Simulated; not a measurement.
# Optical spectrum of Ba2PF (model structure), level by level

Aim: to see which settings the spectrum of Ba2PF (model structure) depends on, and what each costs. The structure is a model built here, which may or may not match a known phase. It was built so: All N replaced by P in the R-3m structure of Ba2NF.

Calculated with an electronic-structure code; DFT, PBE, plane-wave PAW, default files, scalar-relativistic, independent-particle optical response without local fields.

### 1. The starting structure

It takes space group R-3m (No. 166, trigonal). The conventional cell has a = 4.255 Å, b = 4.255 Å, c = 21.188 Å, α = 90.00°, β = 90.00°, γ = 120.00°. Nearest to Ba lie 3 P at 2.93 Å and 3 F at 3.12 Å. Nearest to P lie 6 Ba at 2.93 Å. Nearest to F lie 6 Ba at 3.12 Å. All N replaced by P in the R-3m structure of Ba2NF. Farther neighbours and most contacts between anions are not listed.

### 2. Relaxation

Spectra hang on bond lengths, so the cell is first brought to its minimum.

This step: DFT, PBE, plane-wave PAW, default files, scalar-relativistic, relaxation.

input.yaml reads:

```yaml
crystal:
  lattice:
    - [2.12757986, 1.2283588, 7.06268977]
    - [-2.12757986, 1.2283588, 7.06268977]
    - [0.0, -2.4567176, 7.06268977]
  atoms:
    - { symbol: Ba, position: [0.24235998, 0.24235998, 0.24235998] }
    - { symbol: Ba, position: [0.75764002, 0.75764002, 0.75764002] }
    - { symbol: P, position: [0.5, 0.5, 0.5] }
    - { symbol: F, position: [0.0, 0.0, 0.0] }
kpoints:
  mp_grid: { grid: [6, 6, 6] }
scf:
  occupations: { method: fermi_dirac, width: 0.05 }
hamiltonian:
  xc: pbe
  pseudopotentials: { kind: paw }
output:
  forces: true
  stress: true
relax:
  f_tol: 0.02
  max_steps: 50
  cell: {}
```

Launch:

```
dft run input.yaml --threads 2 --pin off --max-ram 5120MiB --backend cpu --events-out ev --progress --plain --runs-dir out
```

Numbers of over 12 decimals in the logs are rounded to 6 here.

What it wrote:

```text
[...]
cell:  # Å, volume = 119.7503 Å³
    - [2.254956, 1.301900, 6.798449]
    - [-2.254956, 1.301900, 6.798449]
    - [5.869250357801918e-18, -2.603799, 6.798449]
  atoms:
    - { symbol: Ba, position: [0.251883, 0.251883, 0.251883] }
    - { symbol: Ba, position: [0.748117, 0.748117, 0.748117] }
    - { symbol: P, position: [0.500000, 0.500000, 0.500000] }
    - { symbol: F, position: [0, 0, 0] }
[key lines of the parts left out:]
SCF converged after 8 iterations
Free energy (F): -13468.427574 eV
Fermi energy:    7.504079 eV
P = ⅓ Tr σ = 0.0271 GPa (0.271 kbar)
```

Elapsed: 24 s, on 2 threads of Intel Xeon Platinum 8488C (Sapphire Rapids), shared host; peak memory 0.48 GiB.

Step by step:

| step | energy less that of the first step (eV) | largest force component (eV/Å) | pressure (GPa) | volume (Å³) |
| --- | --- | --- | --- | --- |
| 1 | 0.0000 | 2.1764 | 8.12 | 110.75 |
| 2 | -0.5315 | 0.2236 | 0.64 | 117.56 |
| 3 | -0.5986 | 0.0871 | 0.12 | 119.91 |
| 4 | -0.6014 | 0.0418 | -0.04 | 119.84 |
| 5 | -0.6024 | 0.0032 | -0.05 | 119.42 |
| 6 | -0.6026 | 0.0051 | 0.00 | 119.19 |
| 7* | -0.6178 | 0.0045 | 0.22 | 119.19 |
| 8 | -0.6183 | 0.0009 | 0.02 | 119.75 |
| 9* | -0.6187 | 0.0011 | 0.03 | 119.75 |

Relaxation steps marked * repeat the geometry before them on a plane-wave basis chosen anew for their cell, so energy and pressure can jump there.

The run keeps the 12 symmetry operations that it works with, so distortions that break them were not tested.

| conventional cell, symmetrised | before | after | change |
| --- | --- | --- | --- |
| a (Å) | 4.255 | 4.510 | +6.0 % |
| b (Å) | 4.255 | 4.510 | +6.0 % |
| c (Å) | 21.188 | 20.395 | -3.7 % |
| volume (Å³/atom) | 27.69 | 29.94 | +8.1 % |

The atoms that moved most (Å, as changes of fractional coordinates times the final cell):

| atom | dx | dy | dz | length |
| --- | --- | --- | --- | --- |
| Ba1 | 0.000 | 0.000 | 0.194 | 0.194 |
| Ba2 | 0.000 | 0.000 | -0.194 | 0.194 |

The relaxation ends with a largest force component of 0.0011 eV/Å and a pressure of 0.03 GPa.

### 3. Spectrum

With the density converged, the vertical transitions are summed over the zone.

This step: DFT, PBE, plane-wave PAW, default files, scalar-relativistic, independent-particle optical response without local fields.

input.yaml reads:

```yaml
crystal:
  lattice:
    - [2.2549562797, 1.3018996151, 6.7984489714]
    - [-2.2549562797, 1.3018996151, 6.7984489714]
    - [0.0, -2.6037992302, 6.7984489714]
  atoms:
    - { symbol: Ba, position: [0.2518833587, 0.2518833587, 0.2518833587] }
    - { symbol: Ba, position: [0.7481166413, 0.7481166413, 0.7481166413] }
    - { symbol: P, position: [0.5, 0.5, 0.5] }
    - { symbol: F, position: [0.0, 0.0, 0.0] }
kpoints:
  mp_grid: { grid: [6, 6, 6] }
scf:
  occupations: { method: fixed }
hamiltonian:
  xc: pbe
  pseudopotentials: { kind: paw }
output:
  optics:
    e_range: [0, 40]
    de: 0.05
    sigma: 0.2
    nscf_kmesh: { grid: [8, 8, 8] }
    bands: auto
```

What it wrote:

```text
[...]
Crystal: 4 atoms, lattice volume = 119.750 Å³
Basis set: ecut = 420 eV, 2345 PW (Γ), FFT grids on a1−a3, a2−a3, a3
Bands: 20, of which v1, the nominal top of the filled ones, is band 16 counted from 1 (15 counted from 0)
[...]
k-points: 32 of 216
[...]
SCF 1 converged in 11 iterations: F = -13468.427653 eV  dr2 = 1.78e-12
[...]
SCF converged after 11 iterations
Free energy (F): -13468.427653 eV
[...]
Fermi energy:    6.868841 eV
[...]
(head of the table of spectra)
# eps_inf(xx yy zz) = 7.019934 7.019934 7.188775
# eps_inf_bands = all
# eps_inf_summed_bands(xx yy zz) = 6.999165 6.999165 7.167990
# eps_inf_completed(xx yy zz) = 7.019934 7.019934 7.188775
# k_sum = mesh_cells
# eps2_relative_error = 0.0012
# eps_inf_relative_error = 0.0037
# f_sum_n_eff(xx yy zz) = 26.903088 26.903088 26.932721 of n_electrons = 32.000000
# f_sum_n_eff_momentum_only(xx yy zz) = 24.825478 24.825478 24.778878
# n_bands = 81
# n_bands_set_by = photon_energy
# valid_up_to_ev = 26.906854
# evaluated_top_ev = 57.900000
# all_electron_strengths = true
# band_completion = completed
# lanczos_steps = 10
# wanted_up_to_ev = 25.500000
# change_inside_cells = 0.0004 (estimated)
```

Wall time 1.9 min (2 threads); peak memory 1.9 GiB.

This step gave:

* electronic dielectric constant ε∞, mean over x, y and z (by symmetry where fewer were run): 7.076
* absorption onset, first axis (α over 10⁴ cm⁻¹, or the direct gap if that lies higher): 1.181 eV
* main peak of Im epsilon, first axis: 5.082 eV
* centre of weight of the strongest loss peak in the window: 22.90 eV
* photocurrent from vertical transitions in a film 500 nm thick on a perfect mirror (two passes), AM1.5G, no front reflection, all carriers collected: 40.67 mA/cm²
* least direct gap on the mesh: 1.181 eV
* bands summed: 81
* spectra valid up to: 26.91 eV
* program's estimate of the k-sum error in Im epsilon: 0.12 %
* electrons in the f-sum: 26.90

The Im ε has structure finer than the step of the table below, so its rows give means over 0.5 eV, whole bins alone (the curve runs from 0 to 26.1 eV). Peaks (eV: height): E ∥ x or y 2.50: 4.85, 5.10: 5.83, 16.60: 2.62; E ∥ z 3.30: 11.1, 4.70: 6.08, 6.50: 5.02, 15.60: 2.96.

The Im ε by photon energy; means over each step:

| photon energy (eV) | E ∥ x or y | E ∥ z |
| --- | --- | --- |
| 0.5 | 3.4e-4 | 0 |
| 1.0 | 0.465 | 0.0538 |
| 1.5 | 2.86 | 1.08 |
| 2.0 | 3.72 | 2.64 |
| 2.5 | 4.62 | 6.85 |
| 3.0 | 4.20 | 9.49 |
| 3.5 | 5.30 | 8.71 |
| 4.0 | 5.04 | 4.86 |
| 4.5 | 5.37 | 5.51 |
| 5.0 | 5.75 | 4.85 |
| 5.5 | 5.35 | 3.25 |
| 6.0 | 5.39 | 3.89 |
| 6.5 | 4.92 | 4.53 |
| 7.0 | 3.34 | 2.82 |
| 7.5 | 2.20 | 2.17 |
| 8.0 | 1.79 | 1.43 |
| 8.5 | 1.27 | 1.11 |
| 9.0 | 1.30 | 1.09 |
| 9.5 | 0.956 | 0.994 |
| 10.0 | 0.976 | 1.07 |
| 10.5 | 1.01 | 0.981 |
| 11.0 | 0.732 | 0.791 |
| 11.5 | 0.916 | 0.893 |
| 12.0 | 1.00 | 0.999 |
| 12.5 | 0.719 | 0.759 |
| 13.0 | 0.598 | 0.564 |
| 13.5 | 0.802 | 0.840 |
| 14.0 | 1.36 | 1.46 |
| 14.5 | 1.78 | 2.01 |
| 15.0 | 1.51 | 2.15 |
| 15.5 | 1.93 | 2.71 |
| 16.0 | 1.89 | 2.36 |
| 16.5 | 2.46 | 2.19 |
| 17.0 | 2.26 | 1.91 |
| 17.5 | 1.83 | 1.57 |
| 18.0 | 2.15 | 1.83 |
| 18.5 | 2.23 | 1.80 |
| 19.0 | 1.71 | 1.67 |
| 19.5 | 1.48 | 1.39 |
| 20.0 | 1.11 | 0.907 |
| 20.5 | 1.03 | 0.875 |
| 21.0 | 0.852 | 0.965 |
| 21.5 | 0.567 | 0.703 |
| 22.0 | 0.346 | 0.441 |
| 22.5 | 0.281 | 0.362 |
| 23.0 | 0.270 | 0.311 |
| 23.5 | 0.330 | 0.306 |
| 24.0 | 0.320 | 0.407 |
| 24.5 | 0.267 | 0.313 |
| 25.0 | 0.215 | 0.243 |
| 25.5 | 0.204 | 0.224 |

### 4. Norm-conserving files

Norm-conserving potentials need a higher cutoff and treat the core region otherwise than PAW, so they check the potentials.

This step: DFT, PBE, plane waves, norm-conserving files, scalar-relativistic, independent-particle optical response without local fields.

Changes to input.yaml since step 3:

```diff
@@ -16,3 +16,3 @@
   xc: pbe
-  pseudopotentials: { kind: paw }
+  pseudopotentials: { kind: nc }
 output:
```

What it wrote:

```text
[...]
Crystal: 4 atoms, lattice volume = 119.750 Å³
Basis set: ecut = 1320 eV, 13061 PW (Γ), FFT grids on a1−a3, a2−a3, a3
Bands: 20, of which v1, the nominal top of the filled ones, is band 16 counted from 1 (15 counted from 0)
[...]
k-points: 32 of 216
[...]
SCF 1 converged in 13 iterations: F = -2400.394256 eV  dr2 = 1.73e-8
[...]
SCF converged after 13 iterations
Free energy (F): -2400.394256 eV
[...]
Fermi energy:    6.915972 eV
[...]
(head of the table of spectra)
# eps_inf(xx yy zz) = 7.033359 7.033359 7.208346
# eps_inf_bands = all
# eps_inf_summed_bands(xx yy zz) = 7.013548 7.013548 7.188484
# eps_inf_completed(xx yy zz) = 7.033359 7.033359 7.208346
# k_sum = mesh_cells
# eps2_relative_error = 0.0011
# eps_inf_relative_error = 0.0037
# f_sum_n_eff(xx yy zz) = 27.414239 27.414239 27.449692 of n_electrons = 32.000000
# f_sum_n_eff_momentum_only(xx yy zz) = 25.971279 25.971279 25.933240
# n_bands = 81
# n_bands_set_by = photon_energy
# valid_up_to_ev = 26.923035
# evaluated_top_ev = 57.950000
# band_completion = completed
# lanczos_steps = 18
# wanted_up_to_ev = 25.800000
# change_inside_cells = 0.0004 (estimated)
```

Elapsed: 6.6 min, on 2 threads; peak memory 3.1 GiB; 12 min of CPU time.

Read-outs, printed or worked out from the files:

| Property | Result |
| --- | --- |
| electronic dielectric constant ε∞, mean over x, y and z (by symmetry where fewer were run) | 7.092 |
| absorption onset, first axis (α over 10⁴ cm⁻¹, or the direct gap if that lies higher) | 1.182 eV |
| main peak of Im epsilon, first axis | 5.084 eV |
| centre of weight of the strongest loss peak in the window | 23.03 eV |
| photocurrent from vertical transitions in a film 500 nm thick on a perfect mirror (two passes), AM1.5G, no front reflection, all carriers collected | 40.61 mA/cm² |
| least direct gap on the mesh | 1.182 eV |
| spectra valid up to | 26.92 eV |
| program's estimate of the k-sum error in Im epsilon | 0.11 % |
| electrons in the f-sum | 27.41 |

The Im ε, E ∥ x or y has structure finer than the step of the table below, so its rows give means over 1 eV, whole bins alone (the curve runs from 0 to 26.1 eV). Peaks (eV: height): base run 2.5: 4.85, 5.1: 5.83, 16.6: 2.62; norm-conserving files 2.5: 4.83, 5.1: 5.85, 16.6: 2.69.

The runs together, line E ∥ x or y. Im ε, E ∥ x or y against photon energy; means over each step:

| photon energy (eV) | base run | norm-conserving files |
| --- | --- | --- |
| 1 | 0.856 | 0.849 |
| 2 | 3.83 | 3.83 |
| 3 | 4.55 | 4.53 |
| 4 | 5.16 | 5.16 |
| 5 | 5.62 | 5.63 |
| 6 | 5.32 | 5.35 |
| 7 | 3.38 | 3.42 |
| 8 | 1.76 | 1.77 |
| 9 | 1.22 | 1.19 |
| 10 | 0.974 | 0.965 |
| 11 | 0.815 | 0.819 |
| 12 | 0.943 | 0.952 |
| 13 | 0.632 | 0.630 |
| 14 | 1.37 | 1.39 |
| 15 | 1.66 | 1.70 |
| 16 | 2.03 | 2.07 |
| 17 | 2.23 | 2.30 |
| 18 | 2.12 | 2.19 |
| 19 | 1.78 | 1.85 |
| 20 | 1.16 | 1.21 |
| 21 | 0.842 | 0.872 |
| 22 | 0.369 | 0.372 |
| 23 | 0.282 | 0.287 |
| 24 | 0.318 | 0.329 |
| 25 | 0.220 | 0.227 |

ε∞ goes from 7.08 to 7.09, the least direct gap stays at 1.18 eV, the onset stays at 1.18 eV and the main peak stays at 5.08 eV, at 3.5 times the base run's time.

### 5. One more variant

In this try the input is made faulty on purpose, to show what that does.

This step: DFT, PBE, plane-wave PAW, default files, scalar-relativistic, independent-particle optical response without local fields.

Changes to input.yaml since step 4:

```diff
@@ -14,5 +14,6 @@
   occupations: { method: fixed }
+  max_iter: 60
 hamiltonian:
   xc: pbe
-  pseudopotentials: { kind: nc }
+  pseudopotentials: { kind: paw }
 output:
@@ -21,3 +22,3 @@
     de: 0.05
-    sigma: 0.2
+    sigma: "0.1 nm"
     nscf_kmesh: { grid: [8, 8, 8] }
```

What it wrote:

```text
Error: YAML parse error: error: line 23 column 12: expected [energy], got [length] (`nm`)
  --> <input>:23:12
   |
21 |     e_range: [0, 40]
22 |     de: 0.05
23 |     sigma: "0.1 nm"
   |            ^ expected [energy], got [length] (`nm`)
24 |     nscf_kmesh: { grid: [8, 8, 8] }
25 |     bands: auto
   |
```

It took 0.04 s on 2 threads; peak memory 0.031 GiB.

The run ended with an error.

The program's message: “Error: YAML parse error: error: line 23 column 12: expected [energy], got [length] (`nm`)”

The change that led to it: output.optics.sigma = "0.1 nm".

The base run's input doesn't have this fault.

### 6. Functional revpbe

Against step 3, at the same geometry, the functional changes.

This step: DFT, revPBE, plane-wave PAW, default files, scalar-relativistic, independent-particle optical response without local fields.

Changes to input.yaml since step 5:

```diff
@@ -14,5 +14,4 @@
   occupations: { method: fixed }
-  max_iter: 60
 hamiltonian:
-  xc: pbe
+  xc: revpbe
   pseudopotentials: { kind: paw }
@@ -22,3 +21,3 @@
     de: 0.05
-    sigma: "0.1 nm"
+    sigma: 0.2
     nscf_kmesh: { grid: [8, 8, 8] }
```

Total energies of two functionals don't compare.

What it wrote:

```text
[...]
Crystal: 4 atoms, lattice volume = 119.750 Å³
Basis set: ecut = 420 eV, 2345 PW (Γ), FFT grids on a1−a3, a2−a3, a3
Bands: 20, of which v1, the nominal top of the filled ones, is band 16 counted from 1 (15 counted from 0)
[...]
k-points: 32 of 216
[...]
SCF 1 converged in 11 iterations: F = -13485.986891 eV  dr2 = 2.37e-12
[...]
SCF converged after 11 iterations
Free energy (F): -13485.986891 eV
[...]
Fermi energy:    6.970451 eV
[...]
(head of the table of spectra)
# eps_inf(xx yy zz) = 6.719285 6.719285 6.836711
# eps_inf_bands = all
# eps_inf_summed_bands(xx yy zz) = 6.698479 6.698479 6.815900
# eps_inf_completed(xx yy zz) = 6.719285 6.719285 6.836711
# k_sum = mesh_cells
# eps2_relative_error = 0.0012
# eps_inf_relative_error = 0.0037
# f_sum_n_eff(xx yy zz) = 26.908254 26.908254 26.939234 of n_electrons = 32.000000
# f_sum_n_eff_momentum_only(xx yy zz) = 24.811727 24.811727 24.765311
# n_bands = 81
# n_bands_set_by = photon_energy
# valid_up_to_ev = 27.041210
# evaluated_top_ev = 58.000000
# all_electron_strengths = true
# band_completion = completed
# lanczos_steps = 10
# wanted_up_to_ev = 25.750000
# change_inside_cells = 0.0004 (estimated)
```

Run time: 1.9 min. Hardware: 2 threads; peak memory 1.9 GiB; 3.7 min of CPU time.

This step gave:

| Item | Value |
| --- | --- |
| electronic dielectric constant ε∞, mean over x, y and z (by symmetry where fewer were run) | 6.758 |
| absorption onset, first axis (α over 10⁴ cm⁻¹, or the direct gap if that lies higher) | 1.265 eV |
| main peak of Im epsilon, first axis | 5.186 eV |
| centre of weight of the strongest loss peak in the window | 22.99 eV |
| photocurrent from vertical transitions in a film 500 nm thick on a perfect mirror (two passes), AM1.5G, no front reflection, all carriers collected | 36.77 mA/cm² |
| least direct gap on the mesh | 1.265 eV |
| spectra valid up to | 27.04 eV |
| program's estimate of the k-sum error in Im epsilon | 0.12 % |
| electrons in the f-sum | 26.91 |

(Part 1 of 2 ends here.)

[Logs are printed without paths, hosts, clocks, repeated set-up lines and the standing remarks that a program may print on its own settings, such as how far it seeks lower states.]

[Hosts, paths, dates, database ids (printed as entryN), source tags and the programs' standing remarks are cut or masked in the printed files.]
